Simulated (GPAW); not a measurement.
# Ti L₃-edge XANES of Li2TiO3 (Immm), part 2 of 3

What does one-electron theory with a core hole give for the Ti L₃ edge of Li2TiO3 (Immm)?

GPAW 26.7.0; X-ray absorption from dipole matrix elements to empty bands, plane-wave PAW LDA+U.

So far. Step 2 (The field without a hole): The mesh shows a gap of 2.49 eV, so the hole is first treated in a charged cell, without the excited electron. Step 3 (Spectrum without a core hole, Ti atom 1): Main maxima below 30 eV (height): 1.5 eV (6.40), 3.4 eV (4.35) and 13.7 eV (0.33). At an L edge the dipole rule selects empty d (and weakly s) states on the absorber, and the strong line at the onset measures the empty part of its d band.

### Step 5. Spectrum with FCH, Ti atom 1

The holes are 5.0 Å apart. In GPAW the data set carries the hole's charge, so charge=0 means a charged cell and charge=-1 a neutral one. The excited electron is left out and a uniform background balances the charge. After the field has converged, empty bands are computed with the density fixed and the dipole matrix elements are summed.

File xas.py:

```python
import numpy as np
from ase import Atoms
from ase.parallel import parprint, paropen
from gpaw import GPAW, PW, FermiDirac, Mixer, MixerDif, setup_paths
from gpaw.test import gen
setup_paths.insert(0, '.')
gen('Ti', name='fch2p', xcname='LDA', corehole=(2, 1, 1), write_xml=True)
from gpaw.mpi import world
world.barrier()

atoms = Atoms('Ti2O6Li4',
    cell=[[2.947354, -3.987296, 0],
     [2.947354, 3.987296, 0],
     [-1.473677, 1.993648, 4.536655]],
    scaled_positions=[[0, 0, 0],
     [0.5, 0.5, 0],
     [0.102346, 0.25, 0.704692],
     [0.602346, 0.75, 0.704692],
     [0.397654, 0.25, 0.295308],
     [0.897654, 0.75, 0.295308],
     [0.75, 0.25, 0],
     [0.25, 0.75, 0],
     [0.329996, 0, 0.659992],
     [0.829996, 0.5, 0.659992],
     [0.670004, 0, 0.340008],
     [0.170004, 0.5, 0.340008]],
    pbc=True)
atoms.calc = calc = GPAW(legacy_gpaw=True, mode=PW(500, force_complex_dtype=True), xc='LDA', setups={'Ti': ':d,3', 0: 'fch2p:d,3'},
    kpts={'size': (4, 4, 4), 'gamma': True}, occupations=FermiDirac(0.02),
    charge=0, mixer=Mixer(0.05, 8, 50), maxiter=150,
    convergence={'density': 0.0001, 'eigenstates': 1e-6}, txt='scf.txt')
energy = atoms.get_potential_energy() + calc.get_reference_energy()
ef = calc.get_fermi_level()
out = dict(energy=energy, fermi=ef, forces=atoms.get_forces().tolist())
parprint(f'all-electron energy {energy:.4f} eV, Fermi level {ef:.4f} eV')
ev = np.array([[calc.get_eigenvalues(k, s) for k in range(len(calc.get_ibz_k_points()))] for s in range(calc.get_number_of_spins())])
out['homo'], out['lumo'], out['counts'] = ev[ev < ef].max(), ev[ev > ef].min(), sorted(set((ev < ef).sum((0, 2)).tolist()))
out['filled'] = (ev[:, 0] < ef).sum(1).tolist()

from ase.units import Ha
from gpaw.xas import dipole_matrix_elements
nb = int(calc.get_number_of_electrons() / 2) + 77
top, nb = nb, nb + 8 + nb // 12
nscf = calc.fixed_density(kpts={'size': (5, 5, 5), 'gamma': True}, nbands=nb,
    convergence={'bands': top, 'eigenstates': 5e-3}, maxiter=60, txt='nscf.txt')
cell = atoms.cell.array
ops = [cell.T @ U.T @ np.linalg.inv(cell.T) for U in nscf.wfs.kd.symmetry.op_scc]
filled = [32]  # bands filled in the ground state, by spin
E = np.arange(-6, 34, 0.1)
fwhm = np.interp(E, [4, 25], [0.9, 3.5])
Y, X, zero, highest = 0, 0, 1e9, 1e9
for spin in range(nscf.get_number_of_spins()):
    wfs = nscf.wfs
    mine = wfs.bd.get_slice()  # this rank's bands
    A = dipole_matrix_elements(wfs.setups[0])
    eps = np.zeros((wfs.kd.nibzkpts, nb))
    d = np.zeros((3, A.shape[1], wfs.kd.nibzkpts, nb), complex)
    for kpt in wfs.kpt_u:
        if kpt.s == spin and 0 in kpt.P_ani:
            eps[kpt.k, mine] = kpt.eps_n * Ha
            d[:, :, kpt.k, mine] = (kpt.weight * wfs.nspins / 2) ** 0.5 * np.inner(A, kpt.P_ani[0])
    world.sum(eps)
    world.sum(d)
    T = np.einsum('amkn,bmkn->abkn', d, d.conj()).real
    T = sum(np.einsum('ai,ijkn,bj->abkn', R, T, R) for R in ops) / len(ops)
    empty = np.ones_like(eps, bool) & (np.arange(nb) >= filled[spin])
    zero, highest = min(zero, eps[empty].min()), min(highest, eps[:, top - 1].min())
    lines = [(eps, T, empty)] if spin == 0 else lines + [(eps, T, empty)]
for eps, T, empty in lines:
    f = np.einsum('aakn->akn', T).reshape(3, -1)
    x = eps.ravel() - zero
    w = np.interp(x, E, fwhm) / 2.35482
    g = np.exp(-0.5 * ((E[:, None] - x) / w) ** 2) / (w * (2 * np.pi) ** 0.5)
    Y = Y + (f * empty.ravel()) @ g.T
    X = X + (f * ~empty.ravel()) @ g.T
out.update(E=E.round(2).tolist(), xas=Y.tolist(), xes=X.tolist(), zero=zero, valid=highest - zero, nk=len(eps), nb=nb)
for i in range(0, len(E), 10):
    parprint(f'{E[i]:7.2f}', *(f'{v:10.3e}' for v in Y[:, i]))
import json
with paropen('out.json', 'w') as f:
    json.dump(out, f)
```

The run is started by

```
> OMP_NUM_THREADS=1 mpirun -n 4 gpaw python xas.py
```

Numbers of over 12 decimals in the logs are rounded to 6 here.

The log of the run:

```text
Input parameters:
  convergence: {density: 0.0001,
                eigenstates: 1e-06}
  kpts: {gamma: True,
         size: (4, 4, 4)}
  maxiter: 150
  mixer: {backend: pulay,
          beta: 0.05,
          method: separate,
          nmaxold: 8,
          weight: 50}
  mode: {ecut: 500.0,
         force_complex_dtype: True,
         name: pw}
  occupations: {fixmagmom: False,
                name: fermi-dirac,
                width: 0.02}
  setups: {0: fch2p:d,3,
           Ti: :d,3}

Initialize ...

[... PAW data sets ...]

Reference energy: -58845.342349  # eV

Spin-paired calculation

[... convergence settings ...]
Symmetries present (total): 4
  [... symmetry matrices ...]

64 k-points: 4 x 4 x 4 Monkhorst-Pack grid + [1/8,1/8,1/8]
24 k-points in the irreducible part of the Brillouin zone
       k-points in crystal coordinates                weights
   0:     0.00000000    0.00000000    0.00000000          1/64
   1:     0.00000000    0.00000000    0.25000000          2/64
   2:     0.00000000    0.00000000    0.50000000          1/64
   3:     0.00000000    0.25000000    0.00000000          2/64
   4:     0.00000000    0.25000000    0.25000000          4/64
   5:     0.00000000    0.25000000    0.50000000          2/64
   6:     0.00000000    0.50000000    0.00000000          1/64
   7:     0.00000000    0.50000000    0.25000000          2/64
   8:     0.00000000    0.50000000    0.50000000          1/64
   9:     0.25000000   -0.25000000    0.00000000          4/64
          ...
  23:     0.50000000    0.50000000    0.50000000          2/64

Wave functions: Plane wave expansion
  Cutoff energy: 500.000 eV
  Number of coefficients (min, max): 2689, 2727
  Pulay-stress correction: 0.000000 eV/Ang^3 (de/decut=0.000000)
  Using FFTW library
  Wavefunction extrapolation:
    Improved wavefunction reuse through dual PAW basis

Occupation numbers: Fermi-Dirac:
  width: 0.0200  # eV

Eigensolver
   Davidson(niter=2)

Densities:
  Coarse grid: 27*27*27 grid
  Fine grid: 54*54*54 grid
  Total Charge: 1.000000

Density mixing:
  Method: separate
  Backend: pulay
  Linear mixing parameter: 0.05
  old densities: 8
  Width of damping distribution: 1.1
  Damping of long wavelength oscillations: 50

[... Hamiltonian set-up ...]
Number of atoms: 12
Number of atomic orbitals: 66
Number of bands in calculation: 43
Number of valence electrons: 64
Bands to converge: occupied

... initialized

Initializing position-dependent things.

Density initialized from atomic densities
Creating initial wave functions:
  43 bands from LCAO basis set

          O      O
        Li      Li
             Li
            O       O
           Li    O
        Ti      Ti
               O

Atomic positions and initial magnetic moments

Positions:
   0 Ti     0.000000    0.000000    0.000000    ( 0.0000,  0.0000,  0.0000)
   1 Ti     2.947354    0.000000    0.000000    ( 0.0000,  0.0000,  0.0000)
   2 O      0.000000    1.993648    3.196944    ( 0.0000,  0.0000,  0.0000)
   3 O      2.947354    1.993648    3.196944    ( 0.0000,  0.0000,  0.0000)
   4 O      1.473677    0.000000    1.339711    ( 0.0000,  0.0000,  0.0000)
   5 O      4.421031    0.000000    1.339711    ( 0.0000,  0.0000,  0.0000)
   6 O      2.947354   -1.993648    0.000000    ( 0.0000,  0.0000,  0.0000)
   7 O      2.947354    1.993648    0.000000    ( 0.0000,  0.0000,  0.0000)
   8 Li     0.000000    0.000000    2.994156    ( 0.0000,  0.0000,  0.0000)
   9 Li     2.947354    0.000000    2.994156    ( 0.0000,  0.0000,  0.0000)
  10 Li     1.473677   -1.993648    1.542499    ( 0.0000,  0.0000,  0.0000)
  11 Li     1.473677    1.993648    1.542499    ( 0.0000,  0.0000,  0.0000)

Unit cell:
           periodic     x           y           z      points  spacing
  1. axis:    yes    2.947354   -3.987296    0.000000    27     0.1556
  2. axis:    yes    2.947354    3.987296    0.000000    27     0.1756
  3. axis:    yes   -1.473677    1.993648    4.536655    27     0.1680

  Lengths:   4.958369   4.958369   5.169874
  Angles:   81.913693 118.655658 107.057402

Effective grid spacing dv^(1/3) = 0.1756

iter:   1  -106.725158
iter:   2  -104.756479   -1.26  -1.02
iter:   3   -99.733322   -0.41  -1.07
iter:   4   -99.751869   -1.47  -1.35
iter:   5  -100.012407   -1.80  -1.39
iter:   6  -100.253553   -1.15  -1.59
iter:   7   -99.898877   -2.50  -1.76
iter:   8   -99.887812   -3.68  -2.02
iter:   9   -99.884608c  -3.43  -2.04
iter:  10   -99.899595c  -1.95  -2.08
iter:  11   -99.793031   -2.97  -2.08
iter:  12   -99.790477   -3.96  -2.73
iter:  13   -99.791375c  -5.30  -2.99
iter:  14   -99.789724c  -4.43  -2.90
iter:  15   -99.789615c  -5.01  -3.40
iter:  16   -99.789617c  -6.08c -3.91
iter:  17   -99.789616c  -6.52c -3.96
iter:  18   -99.789617c  -7.31c -4.20c

Converged after 18 iterations.

Dipole moment: (0.000000, 0.000000, -0.000000) |e|*Ang

Energy contributions relative to reference atoms: (reference = -58845.342349)

Kinetic:        +30.181021
Potential:      -58.694470
External:        +0.000000
XC:             -71.450195
Entropy (-ST):   -0.000000
Local:           +0.174027
SIC:             +0.000000
--------------------------
Free energy:    -99.789617
Extrapolated:   -99.789617

Showing only first 2 kpts
 Kpt  Band  Eigenvalues  Occupancy
  0    30      3.33517    2.00000
  0    31      3.56634    2.00000
  0    32      4.84758    0.00000
  0    33      4.87019    0.00000

  1    30      3.32176    2.00000
  1    31      3.55800    2.00000
  1    32      4.81923    0.00000
[...]
Fermi level: 3.99844

Gap: 0.932 eV
Transition (v -> c):
  (s=0, k=0, n=31, [0.00, 0.00, 0.00]) -> (s=0, k=23, n=32, [0.50, 0.50, 0.50])
Direct/indirect transitions are different
Direct gap: 0.996 eV
Transition at: (s=0, k=23, n=31, [0.50, 0.50, 0.50])

Forces in eV/Ang:
  0 Ti    0.00000    0.00000    0.00000
  1 Ti    0.00000    0.00000    0.00000
  2 O    -0.73819    0.01518    1.10604
  3 O     0.73819   -0.01518    1.10604
  4 O    -0.73819    0.01518   -1.10604
  5 O     0.73819   -0.01518   -1.10604
  6 O     0.00742   -1.12714    0.00000
  7 O    -0.00742    1.12714    0.00000
  8 Li    0.00000    0.00000   -0.08098
  9 Li    0.00000    0.00000    0.01934
 10 Li    0.00000    0.00000    0.08098
 11 Li    0.00000    0.00000   -0.01934
Scalar-relativistic atomic LDA calculation for Ti (Titanium, Z=22)
Core hole in 2p state (2p occupation: 5.0)
600 radial gridpoints.
|------------------------------------------------|
|------------------------------------------------|
[... the atom generator's iteration count ...]

Energy contributions:
-------------------------
Kinetic:     +840.951808
XC:           -38.159691
Potential:  -1637.204215
-------------------------
Total:       -834.412098

state      eigenvalue         ekin         rmax
-----------------------------------------------
1s^2.0 :  -181.064528   235.325042        0.046
2s^2.0 :   -21.363941    42.104594        0.267
2p^5.0 :   -18.159148    41.016682        0.216
3s^2.0 :    -2.935989     9.285554        0.841
3p^6.0 :    -2.056013     8.135234        0.857
3d^2.0 :    -0.698827     5.453742        0.842
4s^2.0 :    -0.456177     1.359564        2.533
4p^0.0 :    -0.296469     0.971318        2.997
-----------------------------------------------
(units: Bohr and Hartree)

Generating PAW setup
Kinetic energy of the core from tauc = 764.206873
Cutoffs:
rc(s)=2.400
rc(p)=2.000
rc(d)=2.000
rc(vbar)=1.800
rc(comp)=2.300
rc(nct)=2.400

Kinetic energy of the core states: 759.942682
Charge: 1.0
Core electrons: 9.0
Valence electrons: 12.0
Pseudo-core charge: 0.000000
Shape function alpha=1.890
Pseudo-electron charge 5.471253
state    eigenvalue         norm
--------------------------------
3s(2) :    -2.935989     0.238035
4s(2) :    -0.456177     1.015353
3p(6) :    -2.056013     0.358445
4p(0) :    -0.296469     0.966031
3d(2) :    -0.698827     0.406904
*d    :     0.301173
--------------------------------

Diagonalizing with gridspacing h=0.050

state   all-electron     PAW
-------------------------------
3s:      -2.935989    -2.936286
3p:      -2.056013    -2.056677
3d:      -0.698827    -0.699422
*f:                   -0.027292
-------------------------------
all-electron energy -58945.1320 eV, Fermi level 3.9984 eV
[...]
31.00  1.902e-04  2.187e-04  1.819e-04
  32.00  2.184e-04  2.400e-04  2.036e-04
  33.00  2.578e-04  2.645e-04  2.457e-04
```

Wall time 54 s (4 MPI ranks of Intel Xeon Platinum 8559C (Emerald Rapids), shared host); peak memory 0.37 GiB.

The Ti L₃ spectrum, Ti atom 1, full core hole (charged cell) (energy from the lowest empty level; intensity scaled to a mean of 1 over the first 20 eV; polarised curves are means over the symmetry-equivalent atoms):

```
E (eV)  isotropic  ε ∥ x  ε ∥ y  ε ∥ z
  -2.0       0.00   0.00   0.00   0.00
  -1.5       0.00   0.00   0.00   0.00
  -1.0       0.02   0.01   0.03   0.03
  -0.5       0.71   0.54   0.70   0.88
   0.0       5.34   4.96   5.05   6.01
   0.5      10.55  10.28  10.47  10.92
   1.0       5.14   4.95   5.58   4.90
   1.5       1.72   1.65   2.55   0.96
   2.0       4.13   4.50   4.91   2.96
   2.5       5.86   7.02   4.31   6.24
   3.0       3.52   3.72   2.62   4.22
   3.5       0.92   0.61   1.09   1.05
   4.0       0.09   0.04   0.14   0.10
   4.5       0.05   0.03   0.09   0.02
   5.0       0.19   0.10   0.39   0.09
   5.5       0.27   0.12   0.56   0.13
   6.0       0.13   0.05   0.28   0.07
   6.5       0.02   0.01   0.05   0.02
   7.0       0.01   0.01   0.01   0.02
   7.5       0.02   0.02   0.02   0.03
   8.0       0.05   0.05   0.03   0.06
   8.5       0.07   0.07   0.05   0.08
   9.0       0.08   0.09   0.06   0.09
   9.5       0.09   0.09   0.06   0.10
  10.0       0.09   0.09   0.07   0.10
  10.5       0.09   0.09   0.07   0.11
  11.0       0.10   0.11   0.08   0.12
  11.5       0.14   0.14   0.11   0.16
  12.0       0.18   0.17   0.15   0.21
  12.5       0.21   0.20   0.19   0.24
  13.0       0.23   0.22   0.23   0.24
  13.5       0.25   0.24   0.26   0.23
  14.0       0.27   0.28   0.30   0.23
  14.5       0.29   0.31   0.32   0.23
  15.0       0.30   0.31   0.33   0.25
  15.5       0.28   0.29   0.31   0.26
  16.0       0.26   0.25   0.27   0.26
  16.5       0.23   0.21   0.23   0.25
  17.0       0.20   0.19   0.19   0.24
  17.5       0.18   0.18   0.16   0.22
  18.0       0.18   0.18   0.14   0.21
  18.5       0.18   0.19   0.14   0.20
  19.0       0.19   0.20   0.16   0.21
  19.5       0.21   0.22   0.18   0.22
  20.0       0.23   0.24   0.21   0.24
  20.5       0.25   0.25   0.23   0.26
  21.0       0.26   0.25   0.25   0.27
  21.5       0.27   0.25   0.26   0.28
  22.0       0.27   0.25   0.27   0.28
  22.5       0.27   0.25   0.27   0.28
  23.0       0.27   0.25   0.27   0.28
  23.5       0.27   0.25   0.28   0.27
  24.0       0.27   0.25   0.28   0.27
  24.5       0.28   0.27   0.29   0.27
  25.0       0.29   0.28   0.30   0.28
  25.5       0.30   0.30   0.31   0.29
  26.0       0.31   0.31   0.32   0.30
  26.5       0.31   0.32   0.32   0.30
  27.0       0.32   0.33   0.32   0.30
  27.5       0.31   0.32   0.32   0.29
  28.0       0.30   0.31   0.32   0.28
  28.5       0.29   0.29   0.31   0.27
  29.0       0.27   0.27   0.30   0.25
  29.5       0.26   0.25   0.29   0.24
  30.0       0.26   0.25   0.28   0.24
  30.5       0.25   0.24   0.28   0.24
  31.0       0.26   0.25   0.29   0.24
  31.5       0.27   0.27   0.30   0.25
  32.0       0.29   0.29   0.32   0.27
```

Main maxima below 30 eV (height): 0.5 eV (10.55) and 2.5 eV (5.86). 

The hole costs E(hole) − E(ground) = 453.21 eV, and the lowest empty level of the hole cell on the spectrum's mesh lies at 4.61 eV, which puts the zero at 457.82 eV. Two terms are added: -1.48 eV, since the hole is spin-paired here and a spin-polarised one costs that much less in the free atom (computed apart); −2.13 eV, a third of the tabulated L₂–L₃ splitting, since the scalar-relativistic hole is their mean. The photon energy is then 454.20 eV. The tabulated edge of the element is 453.8 eV. The functional and the charged cell's background leave an error of a few eV in such absolute values.

### Step 6. Reference energy of the cell

The cell and mesh change for the next run, so it gets a reference energy of its own.

File scf.py:

```python
import numpy as np
from ase import Atoms
from ase.parallel import parprint, paropen
from gpaw import GPAW, PW, FermiDirac, Mixer, MixerDif, setup_paths
from gpaw.test import gen
setup_paths.insert(0, '.')
gen('Ti', name='nch2p', xcname='LDA', corehole=(2, 1, 0), write_xml=True)
from gpaw.mpi import world
world.barrier()

atoms = Atoms('TiO3Li2',
    cell=[[-2.947354, 0, 0],
     [0, 3.987296, 0],
     [1.473677, -1.993648, -4.536655]],
    scaled_positions=[[0, 0, 0],
     [0.647654, 0.147654, 0.295308],
     [0.352346, 0.852346, 0.704692],
     [0, 0.5, 0],
     [0.670004, 0.670004, 0.340008],
     [0.329996, 0.329996, 0.659992]],
    pbc=True)
atoms.calc = calc = GPAW(legacy_gpaw=True, mode=PW(500, force_complex_dtype=True), xc='LDA', setups={'Ti': ':d,3', 0: 'nch2p:d,3'},
    kpts={'size': (6, 6, 6), 'gamma': True}, occupations=FermiDirac(0.02),
    charge=0, mixer=Mixer(0.05, 8, 50), maxiter=150,
    convergence={'density': 0.0001, 'eigenstates': 1e-6}, txt='scf.txt')
energy = atoms.get_potential_energy() + calc.get_reference_energy()
ef = calc.get_fermi_level()
out = dict(energy=energy, fermi=ef, forces=atoms.get_forces().tolist())
parprint(f'all-electron energy {energy:.4f} eV, Fermi level {ef:.4f} eV')
ev = np.array([[calc.get_eigenvalues(k, s) for k in range(len(calc.get_ibz_k_points()))] for s in range(calc.get_number_of_spins())])
out['homo'], out['lumo'], out['counts'] = ev[ev < ef].max(), ev[ev > ef].min(), sorted(set((ev < ef).sum((0, 2)).tolist()))
out['filled'] = (ev[:, 0] < ef).sum(1).tolist()
import json
with paropen('out.json', 'w') as f:
    json.dump(out, f)
```

The run is started by

```
> OMP_NUM_THREADS=1 mpirun -n 4 gpaw python scf.py
```

The log of the run:

```text
Input parameters:
  convergence: {density: 0.0001,
                eigenstates: 1e-06}
  kpts: {gamma: True,
         size: (6, 6, 6)}
  maxiter: 150
  mixer: {backend: pulay,
          beta: 0.05,
          method: separate,
          nmaxold: 8,
          weight: 50}
  mode: {ecut: 500.0,
         force_complex_dtype: True,
         name: pw}
  occupations: {fixmagmom: False,
                name: fermi-dirac,
[...]
warnings.warn('Using symmetrized grid: ({},{},{}).\n'.format(*N_c))
<dir> UserWarning: Using symmetrized grid: (27,27,27).

  warnings.warn('Using symmetrized grid: ({},{},{}).\n'.format(*N_c))
<dir> UserWarning: Initial realspace grid (16,21,27) inconsistent with symmetries.
  warnings.warn(
<dir> UserWarning: Using symmetrized grid: (27,27,27).

  warnings.warn('Using symmetrized grid: ({},{},{}).\n'.format(*N_c))
all-electron energy -29699.1742 eV, Fermi level 5.3453 eV
[key lines of the parts left out:]
Converged after 17 iterations.
Dipole moment: (0.000000, -0.000000, 0.000000) |e|*Ang
Free energy:    -42.283319
Fermi level: 5.34528
```

Wall time 16 s (4 MPI ranks); peak memory 0.22 GiB.

(Continued in part 3 of 3.)

[Banner, clock and machine lines of the logs are left out without a mark of their own.]

[Logs are printed without paths, hosts, clocks, repeated set-up lines and the standing remarks that a program may print on its own settings, such as how far it seeks lower states.]

[Hosts, paths, dates, database ids (printed as entryN), source tags and the programs' standing remarks are cut or masked in the printed files.]

[Lists of maxima count a maximum above −3 eV only where it reaches 4 % of the highest in the window and stands out from its surroundings by 2 % of it (1.5 % where it reaches 55 %); shoulders and weaker maxima are passed over, and of the rest the first, up to two pre-edge ones and the few strongest are named.]
